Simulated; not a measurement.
# Charge state +2 of P_Ga in GaP (F-43m)

How does the lattice of GaP (F-43m) respond to P_Ga at charge +2, and which states lie at the filling edge? The model is a cell of 72 host atoms with 1 Ga taken out and 1 P put in.

Method: plane-wave PAW DFT, PBEsol; relaxation and single points of a defect supercell at fixed charge in a uniform background.

### Step 1. Starting point

The cell holds 72 atoms: 35 Ga and 37 P. Cell: a = 11.538 Å, b = 11.538 Å, c = 15.383 Å, α = 60.0°, β = 60.0°, γ = 60.0°. It derives from GaP (space group F-43m). Nearest the centre at fractional (0.333, 0.667, 0.500): P45 at 0.00 Å, P20 at 2.36 Å, P14 at 2.36 Å, P36 at 2.36 Å, P12 at 2.36 Å, Ga29 at 3.85 Å, Ga5 at 3.85 Å, Ga21 at 3.85 Å. The cell carries charge +2.

Structure file:

```xyz
72
Lattice="0.0000 8.1583 8.1583 8.1583 0.0000 8.1583 10.8778 10.8778 0.0000" Properties=species:S:1:pos:R:3 pbc="T T T"
Ga    0.0000    0.0000    0.0000
P     4.0792    4.0792    4.0792
Ga    2.7194    2.7194    0.0000
P     6.7986    6.7986    4.0792
Ga    5.4389    5.4389    0.0000
P     9.5181    9.5181    4.0792
Ga    8.1583    8.1583    0.0000
P    12.2375   12.2375    4.0792
Ga    2.7194    0.0000    2.7194
P     6.7986    4.0792    6.7986
Ga    5.4389    2.7194    2.7194
P     9.5180    6.7986    6.7986
Ga    8.1583    5.4389    2.7194
P    12.2375    9.5181    6.7986
Ga   10.8777    8.1583    2.7194
P    14.9569   12.2375    6.7986
Ga    5.4389    0.0000    5.4389
P     9.5181    4.0792    9.5181
Ga    8.1584    2.7194    5.4389
P    12.2375    6.7986    9.5181
Ga   10.8778    5.4389    5.4389
P    14.9570    9.5181    9.5181
Ga   13.5972    8.1583    5.4389
P    17.6764   12.2375    9.5181
Ga    0.0000    2.7194    2.7194
P     4.0792    6.7986    6.7986
Ga    2.7194    5.4389    2.7194
P     6.7986    9.5180    6.7986
Ga    5.4389    8.1583    2.7194
P     9.5181   12.2375    6.7986
Ga    8.1583   10.8777    2.7194
P    12.2375   14.9569    6.7986
Ga    2.7194    2.7194    5.4388
P     6.7986    6.7986    9.5180
Ga    5.4389    5.4389    5.4388
P     9.5180    9.5180    9.5180
Ga    8.1583    8.1583    5.4388
P    12.2375   12.2375    9.5180
Ga   10.8777   10.8777    5.4388
P    14.9569   14.9569    9.5180
Ga    5.4389    2.7194    8.1583
P     9.5181    6.7986   12.2375
Ga    8.1584    5.4389    8.1583
P    12.2375    9.5180   12.2375
P    10.8778    8.1583    8.1583
P    14.9570   12.2375   12.2375
Ga   13.5972   10.8777    8.1583
P    17.6764   14.9569   12.2375
Ga    0.0000    5.4389    5.4389
P     4.0792    9.5181    9.5181
Ga    2.7194    8.1584    5.4389
P     6.7986   12.2375    9.5181
Ga    5.4389   10.8778    5.4389
P     9.5181   14.9570    9.5181
Ga    8.1583   13.5972    5.4389
P    12.2375   17.6764    9.5181
Ga    2.7194    5.4389    8.1583
P     6.7986    9.5181   12.2375
Ga    5.4389    8.1584    8.1583
P     9.5180   12.2375   12.2375
Ga    8.1583   10.8778    8.1583
P    12.2375   14.9570   12.2375
Ga   10.8777   13.5972    8.1583
P    14.9569   17.6764   12.2375
Ga    5.4389    5.4389   10.8778
P     9.5181    9.5181   14.9570
Ga    8.1584    8.1584   10.8778
P    12.2375   12.2375   14.9570
Ga   10.8778   10.8778   10.8778
P    14.9570   14.9570   14.9570
Ga   13.5972   13.5972   10.8778
P    17.6764   17.6764   14.9570
```

Known beforehand: the electronic dielectric constant, 10.63, and the static one, 12.62, computed on the host (DFPT, PBEsol).

The cell's shortest repeat is 11.5 Å.

### Step 2. Relaxing the atoms, PBEsol

Each atom starts 0.04 Å or so off its site in a random direction: a symmetric start keeps its symmetry, and would miss off-centre moves and Jahn–Teller distortions. Forces are taken at one point at (¼, ¼, ¼). The cell holds 2 electrons fewer than the neutral one, with a uniform background that keeps it neutral on the whole.

The input, qp2.relax/input.yaml:

```yaml
crystal:
  lattice:
    - [0.0, 2.71944326, 2.71944326]
    - [2.71944326, 0.0, 2.71944326]
    - [2.71944326, 2.71944326, 0.0]
  atoms:
    - { symbol: Ga, position: [0.0, 0.0, 0.0] }
    - { symbol: P, position: [0.75, 0.75, 0.75] }
  supercell: [3, 3, 4]
  defects: [{ substitution: { at: 44, symbol: P } }]
total_charge: 2
basis:
  ecutwfc: 420
  xc_grid: 2
hamiltonian:
  xc: pbesol
  pseudopotentials: { kind: paw, paw: { folder: soft_1 }, xc_functional: pbe }
kpoints:
  mp_grid: { grid: [1, 1, 1], shift: [0.25, 0.25, 0.25] }
scf:
  occupations: { method: fixed }
  max_iter: 80
output:
  forces: true
  charged_corrections:
    epsilon: 10.63
    static_epsilon: 12.62
    defect_position: [0.333333, 0.666667, 0.5]
relax:
  f_tol: 0.015
  max_steps: 60
  random_displacement: { amplitude: 0.04, seed: 4286 }
checkpoint:
  write: "../qp2.relax.run"
  compress: false
  write_wavefunctions: true
  write_every: 100000
```

Run with:

```sh
$ dft run input.yaml --threads 32 --pin off --max-ram 84787MiB --backend cuda --events-out ev --progress --plain --runs-dir out --max-vram 78GiB
```

Numbers of over 12 decimals in the logs are rounded to 6 here.

What it wrote:

```text
[... repeated set-up lines and file paths are left out, and long positions are rounded to six places ...]
Engine: dft, aarch64-unknown-linux-gnu
Pseudopotentials: kind: paw
Pseudopotential: Ga, paw, valence charge 13, recommended cutoff 420 eV (normal), soft_1/Ga.paw
Pseudopotential: P, paw, valence charge 5, recommended cutoff 420 eV (normal), soft_1/P.paw
Functional definition: PBEsol
  exchange = pbesol_x
  correlation = pbesol_c
[...]
Crystal: 72 atoms, lattice volume = 1448.013 Å³
Basis set: ecut = 420 eV, 28227 PW (Γ), exchange–correlation on 160×160×216 points (8 copies of the dense FFT grid, shifted against one another)
Bands: 391, of which v1, the nominal top of the filled ones, is band 319 counted from 1 (318 counted from 0)
Symmetry: 1 space group operations
k-points: 1
Non-local potential: Ga, projectors of the file, l = 0: 2, l = 1: 2, l = 2: 3, l = 3: 1
Non-local potential: P, projectors of the file, l = 0: 2, l = 1: 2, l = 2: 1
PAW form: soft (Blöchl's): semilocal exchange-correlation on the pseudo side does not see the compensation charge
PAW frozen core: Ga, regenerated for the run's functional, and the local potential with it (the file was generated under x = pbe(κ = 0.804, μ = 0.219515), c = pbe(β = 0.066725))
PAW frozen core: P, regenerated for the run's functional, and the local potential with it (the file was generated under x = pbe(κ = 0.804, μ = 0.219515), c = pbe(β = 0.066725))
PAW one-centre angular grid: Ga, 590 points (default); XC on 64 Gauss nodes
PAW one-centre angular grid: P, 110 points (default); XC on 64 Gauss nodes
Initial density: superposition of atomic densities (chi_scale 0.1, normalization cell, long waves kept (reshape's long-wave potential 0.13 eV rms))
Initial wavefunctions: pseudopotential atomic-orbital guess
[...]
Functional: x = pbesol(κ = 0.804, μ = 0.123457), c = pbesol(β = 0.046)
SCF iter   1: F=—  HF=-158442.254393 eV  |Δ(HF+E_count)|=         —  Δρ=5.14e-2  dr2=3.91e1  Hψ=1208
preconditioner: auto → Resta (q_TF=auto, 2.380 Å⁻¹)  ε∞=4.1  [insulator: Δε(μ)=1.806 eV  Ē_g=13.965 eV  n_scr=338 (ndim 8)  ℏωp=24.6 eV  f_vac=0.000  ε∞_Penn≈4.1]
SCF iter   2: F=—  HF=-158434.422948 eV  |Δ(HF+E_count)|=    7.83e0  Δρ=2.75e-2  dr2=8.42e0  Hψ=549
[...]
SCF iter   9: F=-158432.168242 eV  HF=-158432.168242 eV  |Δ(HF+E_count)|=   1.61e-5  Δρ=8.72e-6  dr2=1.57e-6  Hψ=1354
SCF 1 converged in 9 iterations: F = -158432.168242 eV  dr2 = 1.57e-6
  greatest PAW one-centre occupation: 0.994 electrons in one spin orbital (limit 2), on the Ga atom at site 4 (counted from 0), in its partial waves of l = 2
relax step   1: F+E_penalty+E_count = -158432.16824178 eV  Δ(F+E_penalty+E_count) = +0.000e0 eV  max|allowed force component| = 1.123e0 eV/Å  Δτ_max = 0.0000 Å  (9 SCF iters, dr2 threshold 5.63e-6 eV, accepted)
[... the SCF cycles and remarks between the steps are left out from here to the last step ...]
relax step   2: F+E_penalty+E_count = -158433.18685363 eV  Δ(F+E_penalty+E_count) = -1.019e0 eV  max|allowed force component| = 5.454e-1 eV/Å  Δτ_max = 0.0760 Å  (6 SCF iters, dr2 threshold 7.88e-5 eV, accepted)
relax step   3: F+E_penalty+E_count = -158433.37449116 eV  Δ(F+E_penalty+E_count) = -1.876e-1 eV  max|allowed force component| = 1.535e-1 eV/Å  Δτ_max = 0.0945 Å  (6 SCF iters, dr2 threshold 1.86e-5 eV, accepted)
relax step   4: F+E_penalty+E_count = -158433.37348145 eV  Δ(F+E_penalty+E_count) = +1.010e-3 eV  max|allowed force component| = 1.464e-1 eV/Å  Δτ_max = 0.0233 Å  (6 SCF iters, dr2 threshold 1.87e-6 eV, rejected (line search))
relax step   5: F+E_penalty+E_count = -158433.38048730 eV  Δ(F+E_penalty+E_count) = -5.996e-3 eV  max|allowed force component| = 2.722e-2 eV/Å  Δτ_max = 0.0114 Å  (7 SCF iters, accepted)
[...]
SCF iter   1: F=—  HF=-158433.379025 eV  |Δ(HF+E_count)|=         —  Δρ=2.99e-4  dr2=4.73e-4  Hψ=883
[...]
SCF iter   2: F=—  HF=-158433.378968 eV  |Δ(HF+E_count)|=   5.70e-5  Δρ=1.48e-4  dr2=1.11e-4  Hψ=696
SCF iter   3: F=—  HF=-158433.378952 eV  |Δ(HF+E_count)|=   1.64e-5  Δρ=1.78e-5  dr2=5.71e-6  Hψ=644
SCF iter   4: F=—  HF=-158433.380977 eV  |Δ(HF+E_count)|=   2.03e-3  Δρ=6.90e-6  dr2=1.08e-6  Hψ=644
SCF iter   5: F=—  HF=-158433.380977 eV  |Δ(HF+E_count)|=   2.41e-7  Δρ=2.99e-6  dr2=1.42e-7  Hψ=644
SCF iter   6: F=-158433.380977 eV  HF=-158433.380977 eV  |Δ(HF+E_count)|=   7.37e-8  Δρ=8.44e-7  dr2=1.58e-8  Hψ=1360
SCF 6 converged in 6 iterations: F = -158433.380977 eV  dr2 = 1.58e-8
relax step   6: F+E_penalty+E_count = -158433.38097667 eV  Δ(F+E_penalty+E_count) = -4.894e-4 eV  max|allowed force component| = 4.250e-3 eV/Å  Δτ_max = 0.0045 Å  (6 SCF iters, accepted)
[...]
NSCF: frozen V_eff on 1 k-points
the band table was solved once a step of the walk had ended and its energy, with any forces and stress, was formed, with the checks that follow a solve (2099 applications of the Hamiltonian). They found nothing against the state; [...]
SCF converged after 6 iterations
Free energy (F): -158433.380977 eV
Harris-Foulkes:  -158433.380977 eV  (|F-HF|=4.83e-9)
Internal energy: -158433.380977 eV  (E = F + TS)
E sigma→0 (E₀):  -158433.380977 eV
Fermi energy:    6.909243 eV
--- Per-component energies (eV) ---
  E_band       = -2080.515788
  E_kinetic    = 6443.282280
  E_local      = -59219.091866  (includes V_loc(G=0)·N_el)
  E_nonlocal   = -2009.328587
  E_hartree    = 35736.741785
  E_xc         = -4853.720778
  E_vxc        = -4202.214373  (∫ρ·V_xc dr)
  E_paw        = -88439.097918  (= ΣΔE_a)
  E_vpaw       = -14566.641822  (= ΣTr[D̂ρ^β])
  E_aug_tail   = -0.007741  (compensation charges beyond the density's cutoff)
  E_ewald      = -46124.067978
  E_core_change = 31.909826  (= ΣΔE_core)
  E_smearing   = -0.000000  (= −TS)
  E_closure    = 0.000000  (closes the sum)
  E_deformation_potential = 27.030433  (in the stress; not in F)
  Σ components = -158433.380977   (vs F -158433.380977, Δ=0.00e0)
--- Forces (eV/Å), atoms counted from 1 ---
  atom   1  Ga     0.00157041    -0.00005961     0.00215370
  atom   2  P      0.00143141    -0.00089191     0.00103076
  [... 2 atoms left out ...]
  atom   5  Ga     0.00202857    -0.00221481    -0.00059323
  [... 1 atom left out ...]
  [... 66 more lines of this table ...]
  max |Σ_I F_I| component: 3.37e-5 eV/Å
--- Charged-cell corrections in eV (Makov–Payne, q = +2.000 e, ε = 12.620) ---
  F (periodic)     = -158433.380977  (uncorrected; the corrections below are reported, never added to it)
  E_corr1          = +0.573329  (monopole, q²α_M/2εL)
  F Makov-Payne    = -158432.807647  (F + E_corr1; no measured alignment; for a localised charge, not one spread in a band: unchecked)
  no potential alignment in this run, which stands beside a crystal: run the host's input off dft write-host-input, and read the two finished runs by dft place-levels (neither reads a slab, a wire or a sheet, whose cell leaves a vacuum)
--- Band table (eV) ---
  k-point 0: bands = ["-7.7562", "-7.7071", "-7.7035", "-7.7030", "-7.6986", "-7.6964", "-7.6956", "-7.6921", "-7.6771", "-7.6745", [... rest cut ...]
--- Relaxed structure (6 steps of the walk, 5 accepted, 0 SCFs on fresh bases) ---
  F+E_penalty+E_count = -158433.38097667 eV   max|allowed force component| = 4.250e-3 eV/Å
  atoms:
    - { symbol: Ga, position: [-0.000530, -8.737834681137163e-5, -9.662437633610195e-6] }
    - { symbol: P, position: [0.248771, 0.247454, 0.189997] }
    [... 2 atoms left out ...]
    - { symbol: Ga, position: [-0.004386, -0.002676, 0.502655] }
    [... 1 atom left out ...]
  [... 66 more lines of this table ...]
```

Wall time 5.9 s (1 × NVIDIA GB200 with 32 threads of Arm Neoverse V2, shared host); peak memory 1.6 GiB.

Relaxation path:

| step | energy less that of the first step (eV) | largest force component (eV/Å) |
| --- | --- | --- |
| 1 | 0.0000 | 1.1228 |
| 2 | -1.0186 | 0.5454 |
| 3 | -1.2062 | 0.1535 |
| 4 | -1.2052 | 0.1464 |
| 5 | -1.2122 | 0.0272 |
| 6 | -1.2127 | 0.0043 |

Relaxation step 4 was tried and not accepted.

The atoms that moved most (Å, from the sites as typed, ahead of the random displacement, the mean shift of all atoms taken out):

| atom | dx | dy | dz | length |
| --- | --- | --- | --- | --- |
| P14 | -0.069 | -0.069 | 0.072 | 0.121 |
| P12 | 0.054 | 0.054 | 0.069 | 0.103 |
| P20 | -0.057 | 0.058 | -0.051 | 0.096 |
| P36 | 0.057 | -0.056 | -0.051 | 0.095 |
| Ga29 | 0.018 | 0.064 | 0.011 | 0.068 |
| Ga69 | 0.064 | 0.018 | 0.011 | 0.067 |
| Ga43 | -0.010 | -0.010 | 0.065 | 0.067 |
| Ga21 | 0.056 | -0.010 | -0.016 | 0.059 |

The largest force component ends at 0.0042 eV/Å, within the tolerance of 0.015 eV/Å. The energy fell by 1.21 eV, counted from the randomly displaced start.

Neighbours of P45 at the end:

| atom | distance (Å) |
| --- | --- |
| P14 | 2.226 |
| P12 | 2.260 |
| P20 | 2.260 |
| P36 | 2.260 |
| Ga39 | 3.846 |
| Ga23 | 3.846 |
| Ga67 | 3.854 |
| Ga27 | 3.855 |
| Ga5 | 3.855 |
| Ga61 | 3.856 |
| Ga69 | 3.862 |
| Ga29 | 3.863 |
| Ga47 | 3.865 |
| Ga37 | 3.867 |
| Ga21 | 3.868 |
| Ga43 | 3.869 |

### Step 3. Single point on the relaxed structure

Defect states can disperse in a cell of this size, so the energy is taken again at a 2×2×2 shifted mesh, on the relaxed structure. This run also reports how far each state near the gap is spread.

The sampling is now a 2×2×2 shifted mesh.

The input, qp2.a0/input.yaml:

```yaml
crystal:
  checkpoint: "../qp2.relax.run"
  host: checkpoint
total_charge: 2
basis:
  ecutwfc: 420
  xc_grid: 2
hamiltonian:
  xc: pbesol
  pseudopotentials: { kind: paw, paw: { folder: soft_1 }, xc_functional: pbe }
kpoints:
  mp_grid: { grid: [2, 2, 2], shift: [0.5, 0.5, 0.5] }
scf:
  occupations: { method: fixed }
  max_iter: 80
output:
  forces: true
  charged_corrections:
    epsilon: 10.63
    static_epsilon: 12.62
    defect_position: [0.333333, 0.666667, 0.5]
  eigenvalues: true
  eigenstates: { localisation: true }
checkpoint:
  read: "../qp2.relax.run"
  write: "../qp2.a0.run"
  compress: false
  write_wavefunctions: false
  write_every: 100000
```

What it wrote:

```text
[...]
crystal.checkpoint: the structure is that of <dir>, a `relax` run, at its step 6: its result, under pbesol at a charge of 2 e; 72 atoms read, 0 with a starting moment; crystal.structure_sha256 for this input is
[...]
device memory: the entry about to start is reckoned to put 19.0 GiB on a device that reports 160.7 GiB free (of which the cap on the GPU budget leaves the run 78.0 GiB)
GPU FFT provider: cuFFT
GPU libraries: cuBLAS 13.8.1, cuFFT 12.4.0, cuSOLVER 12.3.2
GPU matrix products: emulated (plane waves: as basis.precision tells), large ones in fixed point in workspaces of 1.00 GiB
Crystal: 72 atoms, lattice volume = 1448.013 Å³
Basis set: ecut = 420 eV, 28227 PW (Γ), exchange–correlation on 160×160×216 points (8 copies of the dense FFT grid, shifted against one another)
Bands: 391, of which v1, the nominal top of the filled ones, is band 319 counted from 1 (318 counted from 0)
[... 1 set-up line as in the run before ...]
[...]
k-points: 4 of 8 (time reversal used)
[...]
Stability of the state it starts from, as read at its close in the unpolarized treatment: not read negative (Ritz values of 1 − χ₀K, real part plus size of imaginary part, from 1.1 to 1.3, by its mixing steps under no symmetry)
[...]
GPU buffer pool allocated for 691200 grid points (all kernels)
GPU transforms: local potential and band sums: pruned to the plane-wave sphere, on 80×80×108
[...]
iter 1 solved again at ethr=1.13e-5 eV; its pass at ethr=3.10e-3 eV (dr2=7.24e-2 eV) is discarded
[...]
SCF iter   8: F=-158436.325330 eV  HF=-158436.325330 eV  |Δ(HF+E_count)|=   7.71e-8  Δρ=1.67e-6  dr2=3.09e-8  Hψ=10447
SCF 1 converged in 8 iterations: F = -158436.325330 eV  dr2 = 3.09e-8
[...]
SCF converged after 8 iterations
Free energy (F): -158436.325330 eV
[...]
Internal energy: -158436.325330 eV  (E = F + TS)
E sigma→0 (E₀):  -158436.325330 eV
Fermi energy:    6.889789 eV
[...]
--- Forces (eV/Å), atoms counted from 1 ---
  atom   1  Ga    -0.04446678    -0.04354279     0.03507566
  atom   2  P      0.05099759     0.03530209    -0.03739902
  [... 4 atoms left out ...]
  [... 66 more lines of this table ...]
  max |Σ_I F_I| component: 2.44e-5 eV/Å
--- Charged-cell corrections in eV (Makov–Payne, q = +2.000 e, ε = 10.630 of the electrons, 12.620 with the ions) ---
[...]
E_corr1          = +0.680660  (monopole, q²α_M/2εL)
  F Makov-Payne    = n/a  (the rows are of the electrons' constant alone; dft place-levels tells what screens the charge)
[...]
--- Band table (eV) ---
[...]
```

Elapsed: 3.6 s, on 1 × NVIDIA GB200 with 32 threads; peak memory 2 GiB; 37 s of CPU time.

In the SCF lines HF is the Harris–Foulkes energy and dr2 the Hartree energy of the density residual, in eV; the loop may stop once dr2 is under the threshold and the program's other checks hold. Hψ counts applications of the Hamiltonian.

Under PBEsol at a 2×2×2 shifted mesh the largest force component on this structure is 0.14 eV/Å, so it isn't at rest in these settings.

States next to the filling edge at the first k-point, on the run's own zero (eigenstates.tsv). The participation number counts the atoms that a state is spread over, of 72; bands count from 0.

| spin | band | energy (eV) | occupation | participation | largest share on | share |
| --- | --- | --- | --- | --- | --- | --- |
| both | 313 | 6.204 | 2.00 | 40.4 | P24 | 0.05 |
| both | 314 | 6.249 | 2.00 | 49.2 | P48 | 0.05 |
| both | 315 | 6.264 | 2.00 | 58.2 | P32 | 0.03 |
| both | 316 | 6.467 | 2.00 | 54.8 | P50 | 0.03 |
| both | 317 | 6.884 | 2.00 | 50.6 | P56 | 0.03 |
| both | 318 | 6.890 | 2.00 | 54.9 | P26 | 0.03 |
| both | 319 | 7.896 | 0.00 | 13.1 | P45 | 0.14 |
| both | 320 | 8.322 | 0.00 | 18.6 | P45 | 0.16 |
| both | 321 | 8.642 | 0.00 | 14.3 | P45 | 0.20 |
| both | 322 | 8.652 | 0.00 | 14.9 | P45 | 0.19 |
| both | 323 | 8.834 | 0.00 | 57.9 | P14 | 0.04 |

Under PBEsol at the first k-point of a 2×2×2 shifted mesh, the highest filled state is spread over 55 of 72 atoms, and the lowest empty one, 1.01 eV above it, is spread over 13 of 72 atoms.

From the caveats of place-levels on the PBEsol run of this state at a 2×2×2 shifted mesh, each cut to its opening words:

- charge +2: how wide its charge is, is not read beside other atoms or cores, and a band state would take no correction

### Step 4. Summary of results

```
charge                                                                 : +2
total moment                                                           : none, the run has no spin polarisation
energy gained in the first finished relaxation of this state as set up : 1.21 eV, from the randomly displaced start
largest displacement from the ideal sites                              : 0.12 Å
neighbours of P45                                                      : P 2.23, P 2.26, P 2.26, P 2.26, Ga 3.85, Ga 3.85, Ga 3.85, Ga 3.85, Ga 3.86, Ga 3.86, Ga 3.86, Ga 3.86, Ga 3.87, Ga 3.87 Å
correction by place-levels, image charge and alignment (PBEsol)        : 0.52 eV
move of P45 off its site                                               : 0.01 Å
highest filled state at the first k-point                              : spread over 55 of 72 atoms
lowest empty state at the first k-point                                : 1.01 eV above it, spread over 13 of 72 atoms
```

**Reading.** At charge +2 the cell relaxes by 1.21 eV from its start (a figure that depends in part on that start) in its first finished relaxation; after the last one (PBEsol) atoms stand up to 0.12 Å from the ideal sites; at the first k-point the highest filled state is spread over 55 of 72 atoms and the lowest empty one lies 1.01 eV above it. place-levels (PBEsol) holds charge +2 at 0 μB, and puts (+2/+1) at 0.52 eV above the valence top, with a gap of 1.44 eV. The energy fell by 1.213 eV from the randomly displaced start; against the sites as typed, P14 ends farthest off, by 0.12 Å, once the mean shift is taken out. Keep in mind: PBEsol makes the gap too small and tends to spread out bound carriers; force components of up to 0.14 eV/Å remain in a run at the final settings.

[Logs are printed without paths, hosts, clocks, repeated set-up lines and the standing remarks that a program may print on its own settings, such as how far it seeks lower states.]

[Hosts, paths, dates, database ids (printed as entryN), source tags and the programs' standing remarks are cut or masked in the printed files.]

[A defect's name tells the site on which it was built; relaxed atoms can leave that site.]

[For some hosts the program warned that the k-mesh of the response run may be too coarse for force constants and the static dielectric constant; such warnings are not shown here.]
